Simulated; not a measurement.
# GaP: band edges against volume, part 2 of 3

How do the gap and the masses of GaP follow its volume? The cell was relaxed beforehand at this level; its volume lies 0.1 % over that of the starting entry.

DFT r2SCAN, spin-orbit coupling, plane waves, PAW; PAW set soft_1.

So far, gap (eV): step 4 (band edges, V/V0 = 1) 1.82; step 6 (cell volume -2.0 %) 1.78; step 8 (cell volume +2.0 %) 1.85.

### 10. Band edges, V/V0 = 0.96

input.yaml reads:

```yaml
crystal:
  lattice:
    - [0.0, 2.6889096801, 2.6889096801]
    - [2.6889096801, 0.0, 2.6889096801]
    - [2.6889096801, 2.6889096801, 0.0]
  atoms:
    - { symbol: Ga, position: [0.0, 0.0, 0.0] }
    - { symbol: P, position: [0.75, 0.75, 0.75] }
kpoints:
  mp_grid: { grid: [8, 8, 8] }
hamiltonian:
  xc: r2scan
  pseudopotentials: { kind: paw_fr, paw: { folder: soft_1 } }
scf:
  occupations: { method: gaussian, width: 0.01 }
  n_extra_bands: 16
output:
  eigenvalues: true
  eigenstates:
    kpoints:
      - [0.0, 0.428631456, 0.428631456]
      - [0.0, 0.432055082, 0.432055082]
      - [0.003423626, 0.428631456, 0.432055082]
      - [0.003423626, 0.432055082, 0.428631456]
      - [0.002420869, 0.431052325, 0.433473194]
      - [-0.002420869, 0.431052325, 0.428631456]
      - [0.002420869, 0.433473194, 0.431052325]
      - [-0.002420869, 0.428631456, 0.431052325]
      [... 204 more points cut here ...]
magnetization:
  noncollinear: true
  spin_orbit: true
checkpoint:
  read: start.run
  write: ck
  compress: false
  write_wavefunctions: false
  write_every: 100000
```

Run with:

```console
$ dft run input.yaml --threads 4 --pin off --max-ram 9216MiB --backend cpu --events-out ev --progress --plain --runs-dir out
```

Numbers of over 12 decimals in the logs are rounded to 6 here.

The program printed:

```text
[...]
Crystal: 2 atoms, lattice volume = 38.883 Å³
Basis set: ecut = 500 eV, 965 PW (Γ), exchange–correlation on 120×120×120 points (64 copies of the dense FFT grid, shifted against one another)
Bands: 34, of which v1, the nominal top of the filled ones, is band 18 counted from 1 (17 counted from 0)
Symmetry: 24 space group operations + 24 with time reversal
[...]
k-point 0: bands = [... 14 lower, 7.4330, 7.4330, 7.4330, 7.4330, 10.1327, 10.1327, 11.4523, 11.4523, ... 12 higher]
  k-point 1: bands = [... 14 lower, 7.1214, 7.1214, 7.1778, 7.1819, 10.5238, 10.5238, 11.8909, 11.8909, ... 12 higher]
  k-point 2: bands = [... 14 lower, 6.6402, 6.6402, 6.7020, 6.7070, 10.0986, 10.0986, 12.4456, 12.4456, ... 12 higher]
  k-point 28: bands = [... 14 lower, 3.4835, 3.5006, 3.6341, 3.6844, 12.4470, 12.4515, 12.8692, 12.8953, ... 12 higher]
[key lines of the parts left out:]
SCF converged after 3 iterations
Magnetization: |M| = 0.0000 μB,  M = (+0.0000, +0.0000, +0.0000) μB
Free energy (F): -4547.755951 eV
Fermi energy:    8.331070 eV
```

Elapsed: 37 s, on 4 threads of Intel Xeon at 2.50GHz (Skylake/Cascade Lake), shared host; peak memory 0.72 GiB; 2.3 min of CPU time.

Principal masses from central differences at 0.008 and 0.03 1/Å; none where several bands meet, where no mass tensor could be fitted or where the gap at the point is too small for a parabola. Band extrema:

| band | point | k1 | k2 | k3 | valleys in the zone | degeneracy | E - E_VBM (eV) | direct gap there (eV) | m1 (m_e) | m2 (m_e) | m3 (m_e) | DOS mass of one valley (m_e) | conductivity mass (m_e) | non-parabolicity (1/eV) |
| --- | --- | --- | --- | --- | --- | --- | --- | --- | --- | --- | --- | --- | --- | --- |
| conduction | Γ-X 0.86 | 0 | 0.4286 | 0.4286 | 6 | 2 | 1.746 | 4.621 | 0.223 | 0.223 | 1.1 | 0.379 | 0.303 | - |
| conduction | L | 0 | 0.5 | 0 | 4 | 2 | 2.15 | 3.378 | 0.142 | 0.142 | 1.79 | 0.331 | 0.205 | - |
| conduction | Γ | 0 | 0 | 0 | 1 | 2 | 2.7 | 2.7 | 0.148 | 0.148 | 0.148 | 0.148 | 0.148 | - |
| valence | Γ | 0 | 0 | 0 | 1 | 4 | 0 | 2.7 | - | - | - | - | - | - |

The gap is 1.746 eV, -73 meV against the first member of the series.

### 11. Cell, V/V0 = 1.04

The cell differs from the one that the last finished run ended in (a 3.803 → 3.906 Å, b 3.803 → 3.906 Å, c 3.803 → 3.906 Å).

input.yaml, the sections that differ from step 10:

```yaml
crystal:
  lattice:
    - [0.0, 2.7616178641, 2.7616178641]
    - [2.7616178641, 0.0, 2.7616178641]
    - [2.7616178641, 2.7616178641, 0.0]
  atoms:
    - { symbol: Ga, position: [0.0, 0.0, 0.0] }
    - { symbol: P, position: [0.75, 0.75, 0.75] }
scf:
  occupations: { method: gaussian, width: 0.02 }
output:
  forces: true
  stress: true
  eigenvalues: true
# kpoints, hamiltonian, magnetization: as in step 10
# checkpoint: removed
```

The program printed:

```text
[...]
Crystal: 2 atoms, lattice volume = 42.123 Å³
Basis set: ecut = 500 eV, 1067 PW (Γ), exchange–correlation on 120×120×120 points (64 copies of the dense FFT grid, shifted against one another)
Bands: 26, of which v1, the nominal top of the filled ones, is band 18 counted from 1 (17 counted from 0)
[...]
k-point 0: bands = [... 14 lower, 6.4164, 6.4164, 6.4164, 6.4164, 8.4087, 8.4087, 10.4637, 10.4637, ... 4 higher]
  k-point 1: bands = [... 14 lower, 6.1374, 6.1374, 6.1918, 6.1952, 9.0503, 9.0503, 10.8580, 10.8580, ... 4 higher]
  k-point 2: bands = [... 14 lower, 5.7052, 5.7052, 5.7644, 5.7685, 8.7878, 8.7878, 11.3914, 11.3914, ... 4 higher]
  k-point 28: bands = [... 14 lower, 2.8575, 2.8750, 3.0169, 3.0639, 11.4072, 11.4104, 11.4934, 11.5194, ... 4 higher]
[key lines of the parts left out:]
SCF converged after 7 iterations
Magnetization: |M| = 0.0000 μB,  M = (+0.0000, +0.0000, +0.0000) μB
Free energy (F): -4547.758514 eV
Fermi energy:    7.360570 eV
P = ⅓ Tr σ = -3.1596 GPa (-31.596 kbar)
```

Elapsed: 13 s, on 4 threads; peak memory 0.64 GiB.

The pressure is -3.16 GPa.

The run ends at a pressure of -3.16 GPa.

### 12. Band edges, V/V0 = 1.04

input.yaml, the sections that differ from step 11:

```yaml
scf:
  occupations: { method: gaussian, width: 0.01 }
  n_extra_bands: 16
output:
  eigenvalues: true
  eigenstates:
    kpoints:
      - [0.0, 0.422381189, 0.422381189]
      - [0.0, 0.42589739, 0.42589739]
      - [0.003516201, 0.422381189, 0.42589739]
      - [0.003516201, 0.42589739, 0.422381189]
      - [0.00248633, 0.424867519, 0.427353848]
      - [-0.00248633, 0.424867519, 0.422381189]
      - [0.00248633, 0.427353848, 0.424867519]
      - [-0.00248633, 0.422381189, 0.424867519]
      [... 204 more points cut here ...]
checkpoint:
  read: start.run
  write: ck
  compress: false
  write_wavefunctions: false
  write_every: 100000
# crystal, kpoints, hamiltonian, magnetization: as in step 11
```

The program printed:

```text
[...]
Crystal: 2 atoms, lattice volume = 42.123 Å³
Basis set: ecut = 500 eV, 1067 PW (Γ), exchange–correlation on 120×120×120 points (64 copies of the dense FFT grid, shifted against one another)
Bands: 34, of which v1, the nominal top of the filled ones, is band 18 counted from 1 (17 counted from 0)
Symmetry: 24 space group operations + 24 with time reversal
[...]
k-point 0: bands = [... 14 lower, 6.4164, 6.4164, 6.4164, 6.4164, 8.4087, 8.4087, 10.4637, 10.4637, ... 12 higher]
  k-point 1: bands = [... 14 lower, 6.1375, 6.1375, 6.1919, 6.1953, 9.0503, 9.0503, 10.8580, 10.8580, ... 12 higher]
  k-point 2: bands = [... 14 lower, 5.7052, 5.7052, 5.7644, 5.7686, 8.7878, 8.7878, 11.3915, 11.3915, ... 12 higher]
  k-point 28: bands = [... 14 lower, 2.8575, 2.8750, 3.0169, 3.0639, 11.4072, 11.4104, 11.4934, 11.5194, ... 12 higher]
[key lines of the parts left out:]
SCF converged after 3 iterations
Magnetization: |M| = 0.0000 μB,  M = (+0.0000, +0.0000, +0.0000) μB
Free energy (F): -4547.758514 eV
Fermi energy:    7.360641 eV
```

Run time: 39 s. Hardware: 4 threads; peak memory 0.75 GiB.

Principal masses from central differences at 0.008 and 0.03 1/Å; none where several bands meet, where no mass tensor could be fitted or where the gap at the point is too small for a parabola. Band extrema:

| band | point | k1 | k2 | k3 | valleys in the zone | degeneracy | E - E_VBM (eV) | direct gap there (eV) | m1 (m_e) | m2 (m_e) | m3 (m_e) | DOS mass of one valley (m_e) | conductivity mass (m_e) | non-parabolicity (1/eV) |
| --- | --- | --- | --- | --- | --- | --- | --- | --- | --- | --- | --- | --- | --- | --- |
| conduction | Γ-X 0.84 | 0 | 0.4224 | 0.4224 | 6 | 2 | 1.88 | 4.457 | 0.227 | 0.227 | 0.975 | 0.369 | 0.305 | - |
| conduction | L | 0 | 0.5 | 0 | 4 | 2 | 1.889 | 2.995 | 0.138 | 0.138 | 1.75 | 0.321 | 0.199 | - |
| conduction | Γ | 0 | 0 | 0 | 1 | 2 | 1.992 | 1.992 | 0.116 | 0.116 | 0.116 | 0.116 | 0.116 | 0.74 |
| valence | Γ | 0 | 0 | 0 | 1 | 4 | 0 | 1.992 | - | - | - | - | - | - |

The gap is 1.880 eV, +61 meV against the first member of the series.

### 13. Cell, V/V0 = 0.94

The cell differs from the one that the last finished run ended in (a 3.906 → 3.776 Å, b 3.906 → 3.776 Å, c 3.906 → 3.776 Å).

input.yaml, the sections that differ from step 12:

```yaml
crystal:
  lattice:
    - [0.0, 2.6701055007, 2.6701055007]
    - [2.6701055007, 0.0, 2.6701055007]
    - [2.6701055007, 2.6701055007, 0.0]
  atoms:
    - { symbol: Ga, position: [0.0, 0.0, 0.0] }
    - { symbol: P, position: [0.75, 0.75, 0.75] }
scf:
  occupations: { method: gaussian, width: 0.02 }
output:
  forces: true
  stress: true
  eigenvalues: true
# kpoints, hamiltonian, magnetization: as in step 12
# checkpoint: removed
```

The program printed:

```text
[...]
Crystal: 2 atoms, lattice volume = 38.073 Å³
Basis set: ecut = 500 eV, 941 PW (Γ), exchange–correlation on 120×120×120 points (64 copies of the dense FFT grid, shifted against one another)
Bands: 26, of which v1, the nominal top of the filled ones, is band 18 counted from 1 (17 counted from 0)
[...]
k-point 1: bands = [... 14 lower, 7.3945, 7.3945, 7.4515, 7.4558, 10.9148, 10.9148, 12.1734, 12.1734, ... 4 higher]
  k-point 2: bands = [... 14 lower, 6.8996, 6.8996, 6.9621, 6.9673, 10.4548, 10.4548, 12.7341, 12.7341, ... 4 higher]
  k-point 28: bands = [... 14 lower, 3.6569, 3.6739, 3.8043, 3.8555, 12.7329, 12.7380, 13.2430, 13.2689, ... 4 higher]
[key lines of the parts left out:]
SCF converged after 7 iterations
Magnetization: |M| = 0.0000 μB,  M = (+0.0000, +0.0000, +0.0000) μB
Free energy (F): -4547.730407 eV
Fermi energy:    8.589762 eV
P = ⅓ Tr σ = 6.2227 GPa (62.227 kbar)
```

Elapsed: 9.3 s, on 4 threads; peak memory 0.62 GiB.

The pressure is 6.22 GPa.

The run ends at a pressure of 6.22 GPa.

### 14. Band edges, V/V0 = 0.94

input.yaml, the sections that differ from step 13:

```yaml
scf:
  occupations: { method: gaussian, width: 0.01 }
  n_extra_bands: 16
output:
  eigenvalues: true
  eigenstates:
    kpoints:
      - [0.0, 0.430492309, 0.430492309]
      - [0.0, 0.433891992, 0.433891992]
      - [0.003399684, 0.430492309, 0.433891992]
      - [0.003399684, 0.433891992, 0.430492309]
      - [0.00240394, 0.432896248, 0.435300188]
      - [-0.00240394, 0.432896248, 0.430492309]
      - [0.00240394, 0.435300188, 0.432896248]
      - [-0.00240394, 0.430492309, 0.432896248]
      [... 204 more points cut here ...]
checkpoint:
  read: start.run
  write: ck
  compress: false
  write_wavefunctions: false
  write_every: 100000
# crystal, kpoints, hamiltonian, magnetization: as in step 13
```

The program printed:

```text
[...]
Crystal: 2 atoms, lattice volume = 38.073 Å³
Basis set: ecut = 500 eV, 941 PW (Γ), exchange–correlation on 120×120×120 points (64 copies of the dense FFT grid, shifted against one another)
Bands: 34, of which v1, the nominal top of the filled ones, is band 18 counted from 1 (17 counted from 0)
Symmetry: 24 space group operations + 24 with time reversal
[...]
k-point 0: bands = [... 14 lower, 7.7155, 7.7155, 7.7155, 7.7155, 10.6048, 10.6048, 11.7228, 11.7228, ... 12 higher]
  k-point 1: bands = [... 14 lower, 7.3946, 7.3946, 7.4515, 7.4558, 10.9148, 10.9148, 12.1735, 12.1735, ... 12 higher]
  k-point 2: bands = [... 14 lower, 6.8996, 6.8996, 6.9622, 6.9674, 10.4548, 10.4548, 12.7341, 12.7341, ... 12 higher]
  k-point 28: bands = [... 14 lower, 3.6570, 3.6739, 3.8043, 3.8555, 12.7329, 12.7380, 13.2431, 13.2689, ... 12 higher]
[key lines of the parts left out:]
SCF converged after 3 iterations
Magnetization: |M| = 0.0000 μB,  M = (+0.0000, +0.0000, +0.0000) μB
Free energy (F): -4547.730407 eV
Fermi energy:    8.589811 eV
```

It took 35 s on 4 threads; peak memory 0.71 GiB; 2.1 min of CPU time.

Principal masses from central differences at 0.008 and 0.03 1/Å; none where several bands meet, where no mass tensor could be fitted or where the gap at the point is too small for a parabola. Band extrema:

| band | point | k1 | k2 | k3 | valleys in the zone | degeneracy | E - E_VBM (eV) | direct gap there (eV) | m1 (m_e) | m2 (m_e) | m3 (m_e) | DOS mass of one valley (m_e) | conductivity mass (m_e) | non-parabolicity (1/eV) |
| --- | --- | --- | --- | --- | --- | --- | --- | --- | --- | --- | --- | --- | --- | --- |
| conduction | Γ-X 0.86 | 0 | 0.4305 | 0.4305 | 6 | 2 | 1.704 | 4.664 | 0.221 | 0.221 | 1.14 | 0.382 | 0.302 | - |
| conduction | L | 0 | 0.5 | 0 | 4 | 2 | 2.219 | 3.481 | 0.143 | 0.143 | 1.8 | 0.333 | 0.207 | - |
| conduction | Γ | 0 | 0 | 0 | 1 | 2 | 2.889 | 2.889 | 0.156 | 0.156 | 0.156 | 0.156 | 0.156 | - |
| valence | Γ | 0 | 0 | 0 | 1 | 4 | 0 | 2.889 | - | - | - | - | - | - |

The gap is 1.704 eV, -115 meV against the first member of the series.

### 15. Cell, V/V0 = 1.06

The cell differs from the one that the last finished run ended in (a 3.776 → 3.930 Å, b 3.776 → 3.930 Å, c 3.776 → 3.930 Å).

input.yaml, the sections that differ from step 14:

```yaml
crystal:
  lattice:
    - [0.0, 2.7792082611, 2.7792082611]
    - [2.7792082611, 0.0, 2.7792082611]
    - [2.7792082611, 2.7792082611, 0.0]
  atoms:
    - { symbol: Ga, position: [0.0, 0.0, 0.0] }
    - { symbol: P, position: [0.75, 0.75, 0.75] }
scf:
  occupations: { method: gaussian, width: 0.02 }
output:
  forces: true
  stress: true
  eigenvalues: true
# kpoints, hamiltonian, magnetization: as in step 14
# checkpoint: removed
```

The program printed:

```text
[...]
Crystal: 2 atoms, lattice volume = 42.933 Å³
Basis set: ecut = 500 eV, 1067 PW (Γ), exchange–correlation on 120×120×120 points (64 copies of the dense FFT grid, shifted against one another)
Bands: 26, of which v1, the nominal top of the filled ones, is band 18 counted from 1 (17 counted from 0)
[...]
k-point 0: bands = [... 14 lower, 6.1874, 6.1874, 6.1874, 6.1874, 8.0150, 8.0150, 10.2374, 10.2374, ... 4 higher]
  k-point 1: bands = [... 14 lower, 5.9155, 5.9155, 5.9695, 5.9727, 8.7066, 8.7066, 10.6214, 10.6214, ... 4 higher]
  k-point 2: bands = [... 14 lower, 5.4942, 5.4942, 5.5528, 5.5568, 8.4861, 8.4861, 11.1501, 11.1501, ... 4 higher]
  k-point 28: bands = [... 14 lower, 2.7160, 2.7336, 2.8767, 2.9229, 11.1615, 11.1734, 11.1853, 11.2022, ... 4 higher]
[key lines of the parts left out:]
SCF converged after 7 iterations
Magnetization: |M| = 0.0000 μB,  M = (+0.0000, +0.0000, +0.0000) μB
Free energy (F): -4547.739103 eV
Fermi energy:    7.100351 eV
P = ⅓ Tr σ = -4.4987 GPa (-44.987 kbar)
```

It took 8.7 s on 4 threads; peak memory 0.65 GiB.

The pressure is -4.50 GPa.

The run ends at a pressure of -4.50 GPa.

### 16. Band edges, V/V0 = 1.06

input.yaml, the sections that differ from step 15:

```yaml
scf:
  occupations: { method: gaussian, width: 0.01 }
  n_extra_bands: 16
output:
  eigenvalues: true
  eigenstates:
    kpoints:
      - [0.0, 0.421144753, 0.421144753]
      - [0.0, 0.424683351, 0.424683351]
      - [0.003538598, 0.421144753, 0.424683351]
      - [0.003538598, 0.424683351, 0.421144753]
      - [0.002502167, 0.423646919, 0.426149086]
      - [-0.002502167, 0.423646919, 0.421144753]
      - [0.002502167, 0.426149086, 0.423646919]
      - [-0.002502167, 0.421144753, 0.423646919]
      [... 204 more points cut here ...]
checkpoint:
  read: start.run
  write: ck
  compress: false
  write_wavefunctions: false
  write_every: 100000
# crystal, kpoints, hamiltonian, magnetization: as in step 15
```

The program printed:

```text
[...]
Crystal: 2 atoms, lattice volume = 42.933 Å³
Basis set: ecut = 500 eV, 1067 PW (Γ), exchange–correlation on 120×120×120 points (64 copies of the dense FFT grid, shifted against one another)
Bands: 34, of which v1, the nominal top of the filled ones, is band 18 counted from 1 (17 counted from 0)
Symmetry: 24 space group operations + 24 with time reversal
[...]
k-point 0: bands = [... 14 lower, 6.1874, 6.1874, 6.1874, 6.1874, 8.0150, 8.0150, 10.2374, 10.2374, ... 12 higher]
  k-point 1: bands = [... 14 lower, 5.9155, 5.9155, 5.9695, 5.9727, 8.7066, 8.7066, 10.6214, 10.6214, ... 12 higher]
  k-point 2: bands = [... 14 lower, 5.4942, 5.4942, 5.5528, 5.5568, 8.4861, 8.4861, 11.1501, 11.1501, ... 12 higher]
  k-point 28: bands = [... 14 lower, 2.7160, 2.7336, 2.8767, 2.9229, 11.1615, 11.1734, 11.1853, 11.2023, ... 12 higher]
[key lines of the parts left out:]
SCF converged after 3 iterations
Magnetization: |M| = 0.0000 μB,  M = (+0.0000, +0.0000, +0.0000) μB
Free energy (F): -4547.739103 eV
Fermi energy:    7.100417 eV
```

Run time: 35 s. Hardware: 4 threads; peak memory 0.76 GiB; 2.2 min of CPU time.

Principal masses from central differences at 0.008 and 0.03 1/Å; none where several bands meet, where no mass tensor could be fitted or where the gap at the point is too small for a parabola. Band extrema:

| band | point | k1 | k2 | k3 | valleys in the zone | degeneracy | E - E_VBM (eV) | direct gap there (eV) | m1 (m_e) | m2 (m_e) | m3 (m_e) | DOS mass of one valley (m_e) | conductivity mass (m_e) | non-parabolicity (1/eV) |
| --- | --- | --- | --- | --- | --- | --- | --- | --- | --- | --- | --- | --- | --- | --- |
| conduction | Γ-X 0.84 | 0 | 0.4211 | 0.4211 | 6 | 2 | 1.907 | 4.418 | 0.23 | 0.23 | 0.962 | 0.371 | 0.308 | - |
| conduction | L | 0 | 0.5 | 0 | 4 | 2 | 1.826 | 2.905 | 0.137 | 0.137 | 1.79 | 0.323 | 0.198 | - |
| conduction | Γ | 0 | 0 | 0 | 1 | 2 | 1.828 | 1.828 | 0.108 | 0.108 | 0.108 | 0.108 | 0.108 | 0.76 |
| valence | Γ | 0 | 0 | 0 | 1 | 4 | 0 | 1.828 | - | - | - | - | - | - |

The gap is 1.826 eV, +7 meV against the first member of the series.

### 17. Cell, V/V0 = 0.91

The cell differs from the one that the last finished run ended in (a 3.930 → 3.735 Å, b 3.930 → 3.735 Å, c 3.930 → 3.735 Å).

input.yaml, the sections that differ from step 16:

```yaml
crystal:
  lattice:
    - [0.0, 2.6413924636, 2.6413924636]
    - [2.6413924636, 0.0, 2.6413924636]
    - [2.6413924636, 2.6413924636, 0.0]
  atoms:
    - { symbol: Ga, position: [0.0, 0.0, 0.0] }
    - { symbol: P, position: [0.75, 0.75, 0.75] }
scf:
  occupations: { method: gaussian, width: 0.02 }
output:
  forces: true
  stress: true
  eigenvalues: true
# kpoints, hamiltonian, magnetization: as in step 16
# checkpoint: removed
```

The program printed:

```text
[...]
Crystal: 2 atoms, lattice volume = 36.858 Å³
Basis set: ecut = 500 eV, 941 PW (Γ), exchange–correlation on 120×120×120 points (64 copies of the dense FFT grid, shifted against one another)
Bands: 26, of which v1, the nominal top of the filled ones, is band 18 counted from 1 (17 counted from 0)
[...]
k-point 1: bands = [... 14 lower, 7.8276, 7.8276, 7.8855, 7.8901, 11.5163, 11.5163, 12.6182, 12.6182, ... 4 higher]
  k-point 2: bands = [... 14 lower, 7.3107, 7.3107, 7.3745, 7.3801, 11.0129, 11.0129, 13.1879, 13.1879, ... 4 higher]
  k-point 28: bands = [... 14 lower, 3.9317, 3.9485, 4.0731, 4.1257, 13.1843, 13.1902, 13.8287, 13.8540, ... 4 higher]
[key lines of the parts left out:]
SCF converged after 7 iterations
Magnetization: |M| = 0.0000 μB,  M = (+0.0000, +0.0000, +0.0000) μB
Free energy (F): -4547.668643 eV
Fermi energy:    8.999506 eV
P = ⅓ Tr σ = 10.1723 GPa (101.723 kbar)
```

Wall time 8.2 s (4 threads); peak memory 0.62 GiB.

The pressure is 10.17 GPa.

The run ends at a pressure of 10.17 GPa.

(Continued in part 3 of 3.)

[Launcher and loader lines and one remark on files are left out of these logs.]

[Logs are printed without paths, hosts, clocks, repeated set-up lines and the standing remarks that a program may print on its own settings, such as how far it seeks lower states.]

[Hosts, paths, dates, database ids (printed as entryN), source tags and the programs' standing remarks are cut or masked in the printed files.]
